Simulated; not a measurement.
# Quasiparticle gap of CrPbO4 (Crocoite)

Wanted: the fundamental gap of CrPbO4 (Crocoite) with a many-body correction, and what it costs.

Main program and level: unnamed code; LDA, then G0W0 on it, plane waves, PAW.

**Experimental background.**

- Gap 2.3 eV: direct gap from Urbach-type edge fit; optical absorption; 300 K; bulk crystal (20 um platelet cleaved from natural crystal) (“Effects of high-pressure on the structural, vibrational, and electronic properties of monazite-type PbCrO4”, 2011, arxiv:1111.3765).

Most raw output is cut from this account.

## 1. Set-up

Symmetry: P2_1/c, No. 14, monoclinic system. The conventional cell has a = 6.790 Å, b = 7.430 Å, c = 8.718 Å, α = 90.00°, β = 127.10°, γ = 90.00°. Nearest to Cr lie 4 O at 1.63 to 1.66 Å. Pb has 6 O at 2.46 to 2.73 Å nearest. O has 1 Cr at 1.66 Å and 2 Pb at 2.46 to 2.54 Å nearest. Nearest to O lie 1 Cr at 1.64 Å and 1 Pb at 2.47 Å. O has 1 Cr at 1.64 Å and 1 Pb at 2.53 Å nearest. Nearest to O lie 1 Cr at 1.63 Å and 2 Pb at 2.56 to 2.73 Å. Farther neighbours and most contacts between anions are not listed.

Geometry: measured cell, ions relaxed with LDA. The runs that relaxed it are not among those shown. Spin-orbit coupling is left out unless a step names it. The default PAW set here is soft_2. Its files were made with PBE.

## 2. The LDA band structure

The cheap functional maps the bands first; the places of the edges decide which points the dearer methods must see.

This step: DFT, LDA, plane waves, PAW.

input.yaml reads:

```yaml
crystal:
  lattice:
    - [6.79, 0.0, 0.0]
    - [0.0, 7.43, 0.0]
    - [-5.2586571924, 0.0, 6.9533725059]
  atoms:
    - { symbol: Cr, position: [0.6827455781, 0.1648256637, 0.7987421291] }
    - { symbol: Cr, position: [0.3172544219, 0.6648256637, 0.7012578709] }
    - { symbol: Cr, position: [0.3172544219, 0.8351743363, 0.2012578709] }
    - { symbol: Cr, position: [0.6827455781, 0.3351743363, 0.2987421291] }
    - { symbol: Pb, position: [0.1871410961, 0.1341125341, 0.7842370291] }
    - { symbol: Pb, position: [0.8128589039, 0.6341125341, 0.7157629709] }
    - { symbol: Pb, position: [0.8128589039, 0.8658874659, 0.2157629709] }
    - { symbol: Pb, position: [0.1871410961, 0.3658874659, 0.2842370291] }
    - { symbol: O, position: [0.6494316439, 0.0945511798, 0.9623487129] }
    - { symbol: O, position: [0.3505683561, 0.5945511798, 0.5376512871] }
    - { symbol: O, position: [0.3505683561, 0.9054488202, 0.0376512871] }
    - { symbol: O, position: [0.6494316439, 0.4054488202, 0.4623487129] }
    - { symbol: O, position: [0.8549356126, 0.3467126587, 0.8754310506] }
    - { symbol: O, position: [0.1450643874, 0.8467126587, 0.6245689494] }
    - { symbol: O, position: [0.1450643874, 0.6532873413, 0.1245689494] }
    - { symbol: O, position: [0.8549356126, 0.1532873413, 0.3754310506] }
    - { symbol: O, position: [0.1828208078, 0.5129152685, 0.7454805302] }
    - { symbol: O, position: [0.8171791922, 1.0129152685, 0.7545194698] }
    - { symbol: O, position: [0.8171791922, 0.4870847315, 0.2545194698] }
    - { symbol: O, position: [0.1828208078, -0.0129152685, 0.2454805302] }
    - { symbol: O, position: [0.4038137271, 0.2105375638, 0.6106746281] }
    - { symbol: O, position: [0.5961862729, 0.7105375638, 0.8893253719] }
    - { symbol: O, position: [0.5961862729, 0.7894624362, 0.3893253719] }
    - { symbol: O, position: [0.4038137271, 0.2894624362, 0.1106746281] }
kpoints:
  mp_grid: { grid: [4, 4, 4] }
  band_path:
    path:
      - [0.0, 0.0, 0.0]
      - [0.0, 0.5, 0.0]
      - [0.0, 0.5, 0.5]
      - [0.0, 0.0, 0.5]
      - [0.0, 0.0, 0.0]
      - [-0.5, 0.0, 0.5]
      - [-0.5, 0.5, 0.5]
      - [0.0, 0.5, 0.0]
      - [-0.5, 0.5, 0.0]
      - [-0.5, 0.0, 0.0]
      - [0.0, 0.0, 0.0]
    npoints: 10
hamiltonian:
  xc: lda
scf:
  occupations: { method: fermi_dirac, width: 0.02 }
  n_extra_bands: 12
output:
  eigenvalues: true
```

On the command line:

```bash
$ dft run input.yaml --threads 16 --pin off --max-ram 82944MiB --backend cuda --events-out ev --progress --plain --runs-dir out --devices 1 --max-vram 78GiB
```

Wall time 6.3 s (1 × NVIDIA GB200 (shared by 2 runs) with 16 threads of Arm Neoverse V2, shared host); peak memory 1.2 GiB; 25 s of CPU time.

Numbers from this step:

```yaml
filled_bands: 104
gap: 1.750 eV
valence_top_at: k = (-0.500, 0.000, 0.250)
conduction_bottom_at: Y_2
least_direct_gap: 1.834 eV
```

The gap is indirect, with the least direct gap 0.08 eV higher.

Electronic bands along the path, in eV, zero at the top of the highest nominally filled band:

```
  point  band 101  band 102  band 103  band 104  band 105  band 106  band 107  band 108
      Γ     -0.67     -0.49     -0.47     -0.44      2.27      2.30      2.52      2.66
halfway     -0.71     -0.56     -0.47     -0.40      2.30      2.35      2.51      2.55
      Z     -0.66     -0.66     -0.45     -0.45      2.39      2.39      2.46      2.46
halfway     -0.70     -0.70     -0.55     -0.55      2.42      2.42      2.46      2.46
      D     -0.66     -0.66     -0.62     -0.62      2.42      2.42      2.52      2.52
halfway     -0.76     -0.76     -0.57     -0.57      2.40      2.40      2.58      2.58
      B     -0.76     -0.76     -0.60     -0.60      2.38      2.38      2.60      2.60
halfway     -0.81     -0.67     -0.51     -0.50      2.34      2.35      2.54      2.60
      Γ     -0.67     -0.49     -0.47     -0.44      2.27      2.30      2.52      2.66
halfway     -0.65     -0.54     -0.35     -0.17      2.14      2.31      2.41      2.49
      A     -0.59     -0.59     -0.05     -0.05      2.02      2.02      2.34      2.34
halfway     -0.63     -0.63     -0.10     -0.10      2.06      2.06      2.30      2.30
      E     -0.71     -0.71     -0.16     -0.16      2.16      2.16      2.21      2.21
halfway     -0.70     -0.70     -0.31     -0.31      2.30      2.30      2.40      2.40
      Z     -0.66     -0.66     -0.45     -0.45      2.39      2.39      2.46      2.46
halfway     -0.61     -0.61     -0.40     -0.40      2.28      2.28      2.46      2.46
     C2     -0.53     -0.53     -0.29     -0.29      2.02      2.02      2.34      2.34
halfway     -0.60     -0.60     -0.28     -0.17      1.84      2.16      2.29      2.33
     Y2     -0.75     -0.63     -0.25     -0.10      1.75      2.22      2.27      2.27
halfway     -0.74     -0.55     -0.38     -0.31      2.11      2.32      2.36      2.46
      Γ     -0.67     -0.49     -0.47     -0.44      2.27      2.30      2.52      2.66
```

## 3. The quasiparticle correction

Now the one-shot GW correction: screening in the RPA, then the self-energy of the levels asked for. This step takes hard PAW files.

This step: G0W0 on LDA, plane waves, PAW.

Edit input.yaml of step 2 so:

```diff
@@ -31,23 +31,13 @@
 kpoints:
-  mp_grid: { grid: [4, 4, 4] }
-  band_path:
-    path:
-      - [0.0, 0.0, 0.0]
-      - [0.0, 0.5, 0.0]
-      - [0.0, 0.5, 0.5]
-      - [0.0, 0.0, 0.5]
-      - [0.0, 0.0, 0.0]
-      - [-0.5, 0.0, 0.5]
-      - [-0.5, 0.5, 0.5]
-      - [0.0, 0.5, 0.0]
-      - [-0.5, 0.5, 0.0]
-      - [-0.5, 0.0, 0.0]
-      - [0.0, 0.0, 0.0]
-    npoints: 10
+  mp_grid: { grid: [4, 2, 2] }
 hamiltonian:
   xc: lda
+  pseudopotentials: { kind: paw, source: dft }
 scf:
-  occupations: { method: fermi_dirac, width: 0.02 }
-  n_extra_bands: 12
-output:
-  eigenvalues: true
+  occupations: { method: fixed }
+gw:
+  n_empty_bands: 2961
+  ecut_chi: 240.0
+  qp_bands: [v4, c4]
+  qp_kpoints: band_edges
+  screening: { model: contour_deformation }
```

Wall time 6.6 min (1 × NVIDIA GB200 (shared by 2 runs) with 16 threads); peak memory 30 GiB; 15 min of CPU time.

This step gave:

| Property | Result |
| --- | --- |
| bands summed | 3081 |
| RPA ε∞ on this mesh (eigenvalues) | 4.571, 4.903, 5.968 |
| plane waves in the screening matrix | 2963 |
| q-points in the mesh | 16 |
| G0W0 gap on the mesh | 3.459 eV |
| k of the valence top | -0.5, 0, -0.5 |
| k of the conduction bottom | -0.5, 0, 0 |
| starting gap on the mesh | 1.806 eV |
| Z at the valence top | 0.7299 |
| Z at the conduction bottom | 0.7142 |
| least direct G0W0 gap on the computed points | 3.526 eV |

The gap on the mesh goes from 1.81 eV to 3.46 eV, a correction of +1.65 eV. Between the two edge states, bare exchange in place of the xc potential would open the gap by 9.49 eV, and correlation takes back 7.84 eV. The start differs from the 1.75 eV found before because this mesh misses an edge (the files differ too).

Limits: finite bands, cutoff and mesh; no spin polarisation; d states lean on the start; no spin-orbit coupling; coarse k mesh. v1 is the top filled band, c1 the lowest empty one. The levels before and after the correction (eV, zero at the valence-band top of each column):

```
           conduction bottom  valence top
Kohn-Sham               1.81         0.00
     G0W0               3.46         0.00
```

```
                         level  occupation  energy (eV)
Kohn-Sham        (-0.5 0 0) v3           2       -0.586
Kohn-Sham        (-0.5 0 0) v2           2       -0.202
Kohn-Sham        (-0.5 0 0) v1           2       -0.041
Kohn-Sham        (-0.5 0 0) c1           0        1.806
Kohn-Sham        (-0.5 0 0) c2           0        2.279
Kohn-Sham        (-0.5 0 0) c3           0        2.322
Kohn-Sham     (-0.5 0 -0.5) v3           2       -0.536
Kohn-Sham  (-0.5 0 -0.5) v2-v1           2        0.000
Kohn-Sham  (-0.5 0 -0.5) c1-c2           0        2.077
Kohn-Sham     (-0.5 0 -0.5) c3           0        2.393
     G0W0        (-0.5 0 0) v3           2       -0.649
     G0W0        (-0.5 0 0) v2           2       -0.285
     G0W0        (-0.5 0 0) v1           2       -0.067
     G0W0        (-0.5 0 0) c1           0        3.459
     G0W0        (-0.5 0 0) c2           0        3.938
     G0W0        (-0.5 0 0) c3           0        4.010
     G0W0     (-0.5 0 -0.5) v3           2       -0.653
     G0W0  (-0.5 0 -0.5) v2-v1           2        0.000
     G0W0  (-0.5 0 -0.5) c1-c2           0        3.724
     G0W0     (-0.5 0 -0.5) c3           0        4.045
```

The parts of the quasiparticle energy at the two band edges (eV; QP = start + Σx + Σc − Vxc):

```
 run               edge  start      Σx     Σc     Vxc     Z    QP
G0W0        valence top   6.26  -23.75   2.33  -20.94  0.73  5.78
G0W0  conduction bottom   8.07  -17.99  -5.51  -24.67  0.71  9.24
```

The mesh misses an edge: the LDA gap is 1.81 eV on it and 1.75 eV over path and its own mesh together. Taking the shift of +1.65 eV as rigid gives 3.40 eV for the zone.

## 4. Spin-orbit coupling

The many-body steps leave out spin-orbit coupling, so its effect is taken from a two-component run, with twice the bands.

This step: DFT, LDA with spin-orbit coupling, plane waves, PAW.

Edit input.yaml of step 3 so:

```diff
@@ -31,13 +31,24 @@
 kpoints:
-  mp_grid: { grid: [4, 2, 2] }
+  mp_grid: { grid: [4, 4, 4] }
+  band_path:
+    path:
+      - [0.0, 0.0, 0.0]
+      - [0.0, 0.5, 0.0]
+      - [0.0, 0.5, 0.5]
+      - [0.0, 0.0, 0.5]
+      - [-0.5, 0.0, 0.5]
+      - [-0.5, 0.5, 0.5]
+      - [-0.5, 0.5, 0.0]
+      - [-0.5, 0.0, 0.0]
+      - [-0.5, 0.0, 0.25]
+    npoints: 1
 hamiltonian:
   xc: lda
-  pseudopotentials: { kind: paw, source: dft }
 scf:
   occupations: { method: fixed }
-gw:
-  n_empty_bands: 2961
-  ecut_chi: 240.0
-  qp_bands: [v4, c4]
-  qp_kpoints: band_edges
-  screening: { model: contour_deformation }
+  n_extra_bands: 24
+magnetization:
+  noncollinear: true
+  spin_orbit: true
+output:
+  eigenvalues: true
```

Elapsed: 4.7 s, on 1 × NVIDIA GB200 (shared by 2 runs) with 16 threads; peak memory 2 GiB; 36 s of CPU time.

This step gave:

- gap: 1.677 eV
- valence top at: k = (-0.500, 0.000, 0.250)
- conduction bottom at: Y_2
- least direct gap: 1.760 eV

The gap stands −0.07 eV against LDA.

With spin-orbit coupling the LDA gap goes from 1.750 eV to 1.677 eV, a change of −0.073 eV, read at the same corners and edge points and on the mesh. Added to the G0W0 gap, 3.404 eV (3.459 eV on the mesh, less 0.055 eV for edges off it), it gives 3.331 eV.

## 5. Summary of results

| Item | Value |
| --- | --- |
| LDA gap | 1.75 eV, indirect |
| G0W0 gap on the mesh | 3.46 eV, from k = (-0.500, 0.000, -0.500) to k = (-0.500, 0.000, 0.000) |
| G0W0 gap over the zone (rigid shift) | 3.40 eV |
| with the spin-orbit change | 3.33 eV |
| GW settings | 4×2×2 mesh, 2961 empty bands, screening to 240 eV, hard PAW files |
| known limits | not at the basis limit; no spin polarisation; d states lean on the start; coarse k mesh |

What this shows: G0W0 changes the gap by +1.65 eV, from 1.81 eV to 3.46 eV on the mesh: the valence edge shifts by −0.48 eV and the conduction edge by +1.17 eV on the run's own scale. Z is 0.73 and 0.71 at the edges, as usual for well-defined quasiparticles. The GW step took 6.6 min, about 62 times the 6.3 s of the LDA step. Bands and cutoff are finite, so the gap is not at the basis limit. The miss can reach some tenths of an eV and take either sign; the mesh is an error of its own. Against experiment, by G0W0@LDA with the spin-orbit change: the direct gap of 3.45 eV lies +1.15 eV from the measured 2.3 eV (direct, 300 K, 2011). An exciton line or allowed optical edge lies below the quasiparticle gap by the binding energy; a forbidden edge can push the onset above it. The calculation has static nuclei and no excitons; a measured gap holds zero-point and thermal motion, which mostly lowers it. A miss this large is more than these effects usually give: tightly bound excitons can cover part of it, absorption edges can read low, one-shot GW can overshoot, and the runs shown don't tell these apart. The 4×2×2 mesh is coarse for this cell (its supercell is 15 Å along the shortest edge). The RPA ε∞ on it, from the LDA start, is 4.57, 4.90 and 5.97; such meshes misread the long-range screening, most where the gap is narrow. The runs have no spin polarisation. For a closed low-spin shell that is the natural state; where a d or f shell is open it is a constraint, and the gap is then not the crystal's own. With d states at the gap, one-shot GW leans hard on its start.

[Paths, hosts, dates, memory and timing lines, banners, echoed tables and standing remarks are left out of the program output.]

[Logs are printed without paths, hosts, clocks, repeated set-up lines and the standing remarks that a program may print on its own settings, such as how far it seeks lower states.]

[Runs of the session that timed out or met a known fault of the program may be left out.]

[Cells called generated may have been cut or substituted from an entry of the Crystallography Open Database or the Materials Project.]

[Hosts, paths, dates, database ids (printed as entryN), source tags and the programs' standing remarks are cut or masked in the printed files.]
